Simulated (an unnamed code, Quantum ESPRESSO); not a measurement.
# BP (P6_3mc): third-order response, part 3 of 4

Aim: Raman and infrared lines of BP (P6_3mc).

Quantum ESPRESSO 8.0 development, patched; DFT LDA, scalar-relativistic, plane waves, PseudoDojo norm-conserving pseudopotentials.

So far. Step 5 (Linear response at Γ): The acoustic modes at Γ come out as far as 0.4 cm⁻¹ from zero, where they should vanish, a small numerical error; the Born charges miss their sum rule by 0.069 e, too much: mesh or cutoff is short for the field response. Step 6 (Modes with the sum rule): The rule moves no optical mode by more than 0.1 cm⁻¹. The relaxed cell has a = 3.155, c = 5.236 Å (conventional setting).

### 9. The LO-TO splitting (1 0 0)

A longitudinal polar mode sets up a macroscopic field that stiffens it; the term hangs on the direction from which q goes to zero.

dynmat.in

```
&INPUT
  fildyn = 'g.dyn'
  asr    = 'crystal'
  fileig = 'dynmat.eig'
  q(1)   = 1.0
  q(2)   = 0.0
  q(3)   = 0.0
/
```

Command:

```sh
$ dynmat.x -in dynmat.in > dynmat.out
```

Log:

```text
[banner, memory and clock lines left out]
Program DYNMAT v.8.0dev

     Reading Dynamical Matrix from file g.dyn
     ...Force constants read
     ...epsilon and Z* read
     ...Raman cross sections read
     Acoustic Sum Rule: || Z*(ASR) - Z*(orig)|| =    5.224849E-02
     Acoustic Sum Rule: ||dyn(ASR) - dyn(orig)||=    2.657405E-06

     Polarizability (A^3 units)
     multiply by 0.268178 for Clausius-Mossotti correction (not under assume_isolated = 'mt')
        29.121384    0.000000    0.000000
         0.000000   29.121384   -0.000000
         0.000000   -0.000000   29.983695

     IR activities are in (D/A)^2/amu units
     Raman activities are in A^4/amu units
     multiply Raman by 0.005172 for Clausius-Mossotti correction (not under assume_isolated = 'mt')

# mode   [cm-1]    [THz]      IR          Raman   depol.fact
    1     -0.00   -0.0000    0.0000         0.0053    0.7482
    2     -0.00   -0.0000    0.0000         0.0053    0.7416
    3      0.00    0.0000    0.0000         0.0257    0.1479
    4    213.78    6.4090    0.0000         1.5395    0.7500
    5    213.78    6.4090    0.0000         1.5395    0.7500
    6    520.15   15.5937    0.0000         0.0000    0.5511
    7    775.95   23.2625    0.0000         0.0000    0.7394
    8    781.05   23.4153    0.0000       101.7492    0.7500
    9    781.05   23.4153    0.0000       101.7492    0.7500
   10    808.45   24.2366    2.6142       561.0809    0.5346
   11    818.79   24.5466    2.5509        70.4850    0.7500
   12    826.83   24.7877    2.5509        70.4850    0.7500

[end of the log left out, with the tail of the file of modes that dynmat.x writes under the same name]
```

Numbers from this step:

* highest mode moved by the LO-TO term: 826.8 cm⁻¹

Zone-centre frequencies as printed; negative means imaginary. Modes:

```
mode  frequency (cm⁻¹)
   1                 0
   2                 0
   3                 0
   4             213.8
   5             213.8
   6             520.1
   7               776
   8               781
   9               781
  10             808.5
  11             818.8
  12             826.8
```

The field moves one mode, from 819 to 827 cm⁻¹; the others stay.

### 10. The LO-TO splitting (0 0 1)

dynmat.in

```
&INPUT
  fildyn = 'g.dyn'
  asr    = 'crystal'
  fileig = 'dynmat.eig'
  q(1)   = 0.0
  q(2)   = 0.0
  q(3)   = 1.0
/
```

Command:

```sh
$ dynmat.x -in dynmat.in > dynmat.out
```

Log:

```text
[banner, memory and clock lines left out]
Program DYNMAT v.8.0dev

     Reading Dynamical Matrix from file g.dyn
     ...Force constants read
     ...epsilon and Z* read
     ...Raman cross sections read
     Acoustic Sum Rule: || Z*(ASR) - Z*(orig)|| =    5.224849E-02
     Acoustic Sum Rule: ||dyn(ASR) - dyn(orig)||=    2.657405E-06

     Polarizability (A^3 units)
     multiply by 0.268178 for Clausius-Mossotti correction (not under assume_isolated = 'mt')
        29.121384    0.000000    0.000000
         0.000000   29.121384   -0.000000
         0.000000   -0.000000   29.983695

     IR activities are in (D/A)^2/amu units
     Raman activities are in A^4/amu units
     multiply Raman by 0.005172 for Clausius-Mossotti correction (not under assume_isolated = 'mt')

# mode   [cm-1]    [THz]      IR          Raman   depol.fact
    1     -0.00   -0.0000    0.0000         0.0055    0.6959
    2     -0.00   -0.0000    0.0000         0.0242    0.1544
    3      0.00    0.0000    0.0000         0.0066    0.5473
    4    213.78    6.4090    0.0000         1.5395    0.7500
    5    213.78    6.4090    0.0000         1.5395    0.7500
    6    520.15   15.5937    0.0000         0.0000    0.5344
    7    775.95   23.2625    0.0000         0.0000    0.7407
    8    781.05   23.4153    0.0000       101.7492    0.7500
    9    781.05   23.4153    0.0000       101.7492    0.7500
   10    816.58   24.4804    2.6142       561.0809    0.5346
   11    818.79   24.5466    2.5509        70.4850    0.7500
   12    818.79   24.5466    2.5509        70.4850    0.7500

[end of the log left out, with the tail of the file of modes that dynmat.x writes under the same name]
```

Numbers from this step:

| Quantity | Value |
| --- | --- |
| highest mode moved by the LO-TO term | 816.6 cm⁻¹ |

Zone-centre frequencies as printed; negative means imaginary. Modes:

```
mode  frequency (cm⁻¹)
   1                 0
   2                 0
   3                 0
   4             213.8
   5             213.8
   6             520.1
   7               776
   8               781
   9               781
  10             816.6
  11             818.8
  12             818.8
```

The field moves one mode, from 808 to 817 cm⁻¹; the others stay.

### 11. The LO-TO splitting (1 1 1)

dynmat.in

```
&INPUT
  fildyn = 'g.dyn'
  asr    = 'crystal'
  fileig = 'dynmat.eig'
  q(1)   = 1.0
  q(2)   = 1.0
  q(3)   = 1.0
/
```

Command:

```sh
$ dynmat.x -in dynmat.in > dynmat.out
```

Log:

```text
[banners, grids, parts of the stress and lines that vanish by symmetry left out]
[banner, memory and clock lines left out]
Program DYNMAT v.8.0dev

     Reading Dynamical Matrix from file g.dyn
     ...Force constants read
     ...epsilon and Z* read
     ...Raman cross sections read
     Acoustic Sum Rule: || Z*(ASR) - Z*(orig)|| =    5.224849E-02
     Acoustic Sum Rule: ||dyn(ASR) - dyn(orig)||=    2.657405E-06

     Polarizability (A^3 units)
     multiply by 0.268178 for Clausius-Mossotti correction (not under assume_isolated = 'mt')
        29.121384    0.000000    0.000000
         0.000000   29.121384   -0.000000
         0.000000   -0.000000   29.983695

     IR activities are in (D/A)^2/amu units
     Raman activities are in A^4/amu units
     multiply Raman by 0.005172 for Clausius-Mossotti correction (not under assume_isolated = 'mt')

# mode   [cm-1]    [THz]      IR          Raman   depol.fact
    1     -0.00   -0.0000    0.0000         0.0056    0.6833
    2     -0.00   -0.0000    0.0000         0.0240    0.1552
[...]
11    818.79   24.5466    2.5509        70.4850    0.7500
   12    825.15   24.7374    2.5554       104.8639    0.6625

[end of the log left out, with the tail of the file of modes that dynmat.x writes under the same name]
```

Numbers from this step:

```yaml
highest_mode_moved_by_the_lo_to_term: 825.1 cm⁻¹
```

Zone-centre frequencies as printed; negative means imaginary. Modes:

```
mode  frequency (cm⁻¹)
   1                 0
   2                 0
   3                 0
   4             213.8
   5             213.8
   6             520.1
   7               776
   8               781
   9               781
  10             810.1
  11             818.8
  12             825.1
```

The field moves 2 modes; the highest of them now lies at 825 cm⁻¹, where the highest that moved away lay at 819.

### 12. The same in the unnamed code

A second program on the same cell, potentials, cutoff and meshes tests the implementation of the phonon response, not its convergence. Its field response is summed in its own way. Its k mesh is centred on Γ.

This step: DFT LDA, scalar-relativistic, plane waves, PseudoDojo norm-conserving pseudopotentials (unnamed code).

input.yaml

```yaml
crystal:
  lattice:
    - [3.1553353314, 0.0, 0.0]
    - [-1.5776676665, 2.732600554, 0.0]
    - [0.0, 0.0, 5.2355363882]
  atoms:
    - { symbol: B, position: [0.6666666667, 0.3333333333, 0.5004503561] }
    - { symbol: B, position: [0.3333333333, 0.6666666667, 0.0004503561] }
    - { symbol: P, position: [0.6666666667, 0.3333333333, 0.8745496439] }
    - { symbol: P, position: [0.3333333333, 0.6666666667, 0.3745496439] }
kpoints:
  mp_grid: { grid: [9, 9, 4] }
hamiltonian:
  xc: lda
  pseudopotentials: { kind: nc, accuracy: standard }
scf:
  occupations: { method: fixed }
output:
  eigenvalues: true
basis:
  ecutwfc: 925.187
phonons:
  method: dfpt
  dielectric: true
  rigid_motions: translations
  raman: true
```

Command:

```sh
$ dft run input.yaml --threads 8 --pin off --max-ram 16384MiB --backend cpu --events-out ev --progress --plain --runs-dir out
```

Log:

```text
Warning: basis.ecutwfc = 925.187 eV is below the records' recommended 1034.032677 eV, and the density's cutoff is lower with it unless basis.ecutrho_ratio is high enough to keep the records' density cutoff: compare with a run at a higher cutoff
Engine: dft, aarch64-unknown-linux-gnu
Pseudopotentials: kind: nc
Pseudopotential: B, nc, valence charge 3, recommended cutoff 1034.032677 eV (normal), B.nc.paw (PseudoDojo's, or run here from an input of PseudoDojo's; its table is named by hamiltonian.pseudopotentials.accuracy)
Pseudopotential: P, nc, valence charge 5, recommended cutoff 653.07327 eV (normal), P.nc.paw (PseudoDojo's, or run here from an input of PseudoDojo's; its table is named by hamiltonian.pseudopotentials.accuracy)
Functional definition: SPW92
  exchange = slater_x
  correlation = pw_c
Crystal: 4 atoms, lattice volume = 45.142 Å³
Basis set: ecut = 925.187 eV, 2875 PW (Γ), exchange–correlation on 64×64×108 points (8 copies of the dense FFT grid, shifted against one another)
Bands: 12, of which v1, the nominal top of the filled ones, is band 8 counted from 1 (7 counted from 0)
Symmetry: 12 space group operations
k-points: 95 of 324 (irreducible under 2 space group operations, time reversal used)
Non-local potential: B, projectors of the file, l = 0: 2, l = 1: 2
Non-local potential: P, projectors of the file, l = 0: 2, l = 1: 2, l = 2: 2
Initial density: superposition of atomic densities (chi_scale 0.1, normalization cell, long waves kept (reshape's long-wave potential 0.00 eV rms))
Initial wavefunctions: pseudopotential atomic-orbital guess
Functional: x = slater, c = lda
SCF iter   1: F=—  HF=-543.027189 eV  |F-HF|=—  |Δ(HF+E_count)|=         —  Δρ=1.00e-1  dr2=5.10e0  ethr=3.10e-3  ⟨swp⟩=5.1  Hψ=6880  notcnv=0  defer=180
preconditioner: auto → none  [insulator: Δε(μ)=2.041 eV  Ē_g=11.122 eV  n_scr=2 (ndim 8)  ℏωp=22.1 eV  f_vac=0.000  ε∞_Penn≈5.0]
SCF iter   2: F=—  HF=-541.345591 eV  |F-HF|=—  |Δ(HF+E_count)|=    1.68e0  Δρ=3.06e-2  dr2=3.16e-1  ethr=3.10e-3  ⟨swp⟩=3.1  Hψ=3338  notcnv=0  defer=111
SCF iter   3: F=—  HF=-541.254769 eV  |F-HF|=—  |Δ(HF+E_count)|=   9.08e-2  Δρ=1.20e-2  dr2=3.90e-2  ethr=1.97e-3  ⟨swp⟩=3.0  Hψ=2090  notcnv=0  defer=188
SCF iter   4: F=—  HF=-541.244760 eV  |F-HF|=—  |Δ(HF+E_count)|=   1.00e-2  Δρ=1.50e-3  dr2=4.55e-4  ethr=2.44e-4  ⟨swp⟩=3.0  Hψ=2084  notcnv=0  defer=188
SCF iter   5: F=—  HF=-541.244700 eV  |F-HF|=—  |Δ(HF+E_count)|=   6.09e-5  Δρ=8.99e-5  dr2=1.95e-6  ethr=2.85e-6  ⟨swp⟩=1.7  Hψ=1323  notcnv=0  defer=188
SCF iter   6: F=—  HF=-541.244700 eV  |F-HF|=—  |Δ(HF+E_count)|=   2.57e-8  Δρ=1.32e-5  dr2=5.56e-8  ethr=1.22e-8  ⟨swp⟩=2.2  Hψ=1842  notcnv=0  defer=168
SCF iter   7: F=—  HF=-541.244700 eV  |F-HF|=—  |Δ(HF+E_count)|=   1.65e-8  Δρ=1.19e-6  dr2=6.66e-10  ethr=3.47e-10  ⟨swp⟩=2.3  Hψ=1866  notcnv=0  defer=168
SCF iter   8: F=-541.244700 eV  HF=-541.244700 eV  |F-HF|=4.72e-11  |Δ(HF+E_count)|=  1.91e-10  Δρ=3.50e-7  dr2=7.65e-11  ethr=1.00e-12  ⟨swp⟩=11.3  Hψ=9380  notcnv=0
SCF 1 converged in 8 iterations: F = -541.244700 eV  dr2 = 7.65e-11
NSCF: frozen V_eff on 4 k-points
DFPT response loops at Γ: preconditioner auto → Resta (q_TF=auto, 2.295 Å⁻¹)  ε∞=8.7 (no band partly filled); β = 1.00, the filter's whole step (`scf.mixing.beta` (0.50) is not read by the response loops at its default; to damp them type it under 1.00, their step now; it binds the ground state too); Broyden in place of MSR1
── the response to a field inside a basis, on 12×12×6 k-points: an SCF that follows is theirs, and a resumed run solves both again ──
Bands: 9, of which v1, the nominal top of the filled ones, is band 8 counted from 1 (7 counted from 0)
k-points: 126
Initial density: handed on by an earlier stage of this run
Initial wavefunctions: pseudopotential atomic-orbital guess (no wavefunctions were taken with the density)
Eigensolver: Dense (126 Hₖ)
SCF iter   1: F=—  HF=-541.243096 eV  |F-HF|=—  |Δ(HF+E_count)|=         —  Δρ=1.56e-4  dr2=2.33e-6  ethr=1.00e-1
preconditioner: auto → none  [insulator: Δε(μ)=0.988 eV  Ē_g=9.304 eV  n_scr=2 (ndim 8)  ℏωp=22.1 eV  f_vac=0.000  ε∞_Penn≈6.6]
SCF iter   2: F=—  HF=-541.243097 eV  |F-HF|=—  |Δ(HF+E_count)|=   6.99e-7  Δρ=7.73e-5  dr2=5.30e-7  ethr=1.46e-8
SCF iter   3: F=—  HF=-541.243097 eV  |F-HF|=—  |Δ(HF+E_count)|=   2.73e-7  Δρ=6.42e-6  dr2=1.96e-8  ethr=3.31e-9
SCF iter   4: F=—  HF=-541.243097 eV  |F-HF|=—  |Δ(HF+E_count)|=   5.75e-9  Δρ=1.23e-6  dr2=2.00e-10  ethr=1.22e-10
SCF iter   5: F=-541.243097 eV  HF=-541.243097 eV  |F-HF|=2.05e-12  |Δ(HF+E_count)|=  4.43e-11  Δρ=2.27e-7  dr2=5.14e-12  ethr=1.25e-12
SCF 1 converged in 5 iterations: F = -541.243097 eV  dr2 = 5.14e-12
DFPT response loops at Γ: preconditioner auto → Resta (q_TF=auto, 2.295 Å⁻¹)  ε∞=7.8 (no band partly filled); β = 1.00, the filter's whole step (`scf.mixing.beta` (0.50) is not read by the response loops at its default; to damp them type it under 1.00, their step now; it binds the ground state too); Broyden in place of MSR1
DFPT response loops at Γ: mixed as the last ones told, above
WARN: field response: ε∞ stands inside a basis, on 12×12×6 points; the force constants stand on the 9×9×4 k-mesh, whose period is 9.41 times the interband length at k = (0.0000, 0.0000, 0.0000), direct gap 2.744 eV, under 14: take them and everything formed from them as unconverged, and compare with a denser kpoints.mp_grid
SCF converged after 8 iterations
Free energy (F): -541.244700 eV
Harris-Foulkes:  -541.244700 eV  (|F-HF|=4.72e-11)
Internal energy: -541.244700 eV  (E = F + TS)
E sigma→0 (E₀):  -541.244700 eV
Fermi energy:    9.813029 eV
--- Per-component energies (eV) ---
  E_band       = 46.372995
  E_kinetic    = 257.573262
  E_local      = -132.407567  (includes V_loc(G=0)·N_el)
  E_nonlocal   = 58.462331
  E_hartree    = 34.013070
  E_xc         = -181.990366
  E_vxc        = -205.281087  (∫ρ·V_xc dr)
  E_ewald      = -576.895430
  E_smearing   = -0.000000  (= −TS)
  E_closure    = 0.000000  (closes the sum)
  Σ components = -541.244700   (vs F -541.244700, Δ=0.00e0)
--- Band table (eV; the first three rows and the last of 95) ---
  k-point 0: bands = [... 4 lower, 7.6474, 9.3516, 9.8130, 9.8130, 12.5568, 12.5568, 13.0304, 13.1855]
  k-point 1: bands = [... 4 lower, 7.8705, 7.8705, 9.3297, 9.3297, 13.0162, 13.0162, 13.3134, 13.6114]
  k-point 2: bands = [... 4 lower, 8.4944, 8.4944, 8.4944, 8.4944, 13.6056, 13.6056, 13.9805, 13.9805]
  k-point 94: bands = [... 4 lower, 4.6395, 4.6395, 6.3312, 6.3312, 13.2942, 13.2942, 15.3289, 15.3289]
--- Phonons (Γ-DFPT): 4 representative perturbations + reference, on 95 of 324 k-points (Σ response iterations 13) ---
  k mesh reduced under 2 symmetry operations, with k and −k counted as one. Each operation leaves every solved perturbation unchanged. A smaller set is not considered because the run solves the response to a homogeneous field
  ASR residual: 1.408e-4 → 0.000e0 eV/Å²; symmetrization residual: 8.103e-7 eV/Å²
  ASR residual per site (eV/Å²): 1.41e-4 1.41e-4 9.46e-5 9.46e-5
  Γ frequencies (cm⁻¹): 0.00 0.00 0.00 213.78 213.78 520.15 775.95 781.05 781.05 808.45 818.78 818.78
  ε∞ (high-frequency dielectric tensor):
        8.933639    -0.000000    -0.000000
       -0.000000     8.933639    -0.000000
       -0.000000    -0.000000     9.550752
  ε⁰ (static dielectric tensor: ions relaxed, cell fixed):
        9.114258    -0.000000    -0.000000
       -0.000000     9.114258     0.000000
       -0.000000     0.000000     9.738505
  ε⁰ − ε∞ (ionic part):
        0.180619    -0.000000    -0.000000
       -0.000000     0.180619     0.000000
       -0.000000     0.000000     0.187753
  softest optical mode at Γ: 213.78 cm⁻¹; the repairs (sum rule, projections) moved no ω² at Γ by more than (1.95 cm⁻¹)²
  Born effective charges Z* (e; rows j = field, columns β = displacement):
    site 0:
        -0.66715    0.00000   -0.00000
         0.00000   -0.66715    0.00000
         0.00000    0.00000   -0.67161
    site 1:
        -0.66715    0.00000    0.00000
         0.00000   -0.66715   -0.00000
        -0.00000   -0.00000   -0.67161
    site 2:
         0.66715   -0.00000   -0.00000
        -0.00000    0.66715   -0.00000
         0.00000   -0.00000    0.67161
    site 3:
         0.66715   -0.00000    0.00000
        -0.00000    0.66715    0.00000
        -0.00000    0.00000    0.67161
  Z* charge neutrality: 6.884e-2 e pre-enforcement
  solved inside a basis spanned on kpoints, on 12×12×6 k-points transformed towards the longest dipole: ε∞ is read to err by 1.3e-1, Z* by 3.1e-2 e (field_mesh: kpoints solves on kpoints); Z* is corrected for what the basis lacks
  Raman tensors (in the event stream and the table raman_tensors.tsv): an entry may err by 1.4e0 Å², one of the second-order susceptibility by 1.7e0 pm/V (basis, points and sum rule); their sum over the sites missed zero by 5.624e-5 Å² ahead of its enforcement
  optical modes at Γ without the LO–TO term, one row a degenerate level:
      ω (cm⁻¹)  modes    IR ((D/Å)²/amu)  static Raman (Å⁴/amu)  depolarisation
        213.78      2             0.0000                 3.4338           0.750
        520.15      1             0.0000                 0.0000               —
        775.95      1             0.0000                 0.0000               —
        781.05      2             0.0000               210.9116           0.750
        808.45      1             2.5972               574.5085           0.572
        818.78      2             5.1257               144.5768           0.750
  optical modes at Γ + LO–TO along q̂ = [1.0000, 0.0000, 0.0000]:
      ω (cm⁻¹)  modes    IR ((D/Å)²/amu)  static Raman (Å⁴/amu)  depolarisation
        213.78      2             0.0000                 3.4338           0.750
        520.15      1             0.0000                 0.0000               —
        775.95      1             0.0000                 0.0000               —
        781.05      2             0.0000               210.9116           0.750
        808.45      1             2.5972               574.5085           0.572
        818.78      1             2.5629                72.2884           0.750
        827.02      1             2.5629                81.6484           0.750
  optical modes at Γ + LO–TO along q̂ = [0.0000, 1.0000, 0.0000]:
      ω (cm⁻¹)  modes    IR ((D/Å)²/amu)  static Raman (Å⁴/amu)  depolarisation
        213.78      2             0.0000                 3.4338           0.750
        520.15      1             0.0000                 0.0000               —
        775.95      1             0.0000                 0.0000               —
        781.05      2             0.0000               210.9116           0.750
        808.45      1             2.5972               574.5085           0.572
        818.78      1             2.5629                72.2884           0.750
        827.02      1             2.5629                81.6484           0.750
  optical modes at Γ + LO–TO along q̂ = [0.0000, 0.0000, 1.0000]:
      ω (cm⁻¹)  modes    IR ((D/Å)²/amu)  static Raman (Å⁴/amu)  depolarisation
        213.78      2             0.0000                 3.4338           0.750
        520.15      1             0.0000                 0.0000               —
        775.95      1             0.0000                 0.0000               —
        781.05      2             0.0000               210.9116           0.750
        816.35      1             2.5972               605.9122           0.584
        818.78      2             5.1257               144.5768           0.750
```

It took 68 s on 8 threads; peak memory 1.7 GiB.

Numbers from this step:

| Item | Value |
| --- | --- |
| sum-rule residual before enforcement | 1.41e-4 eV/Å² |
| miss of the charge sum rule | 0.06884 e |
| estimated error of the dielectric tensor | 0.1334 |
| estimated error of the Born charges | 0.03133 e |
| mean high-frequency dielectric constant | 9.139 |
| largest Born charge in size (third of the trace) | 0.6686 e |
| mean static dielectric constant | 9.322 |
| highest mode moved by the LO-TO term | 827.0 cm⁻¹ |

[end of part 3 of 4]

[Host names and launcher messages were left out of these logs when they were recorded.]

[Logs are printed without paths, hosts, clocks, repeated set-up lines and the standing remarks that a program may print on its own settings, such as how far it seeks lower states.]

[Hosts, paths, dates, database ids (printed as entryN), source tags and the programs' standing remarks are cut or masked in the printed files.]
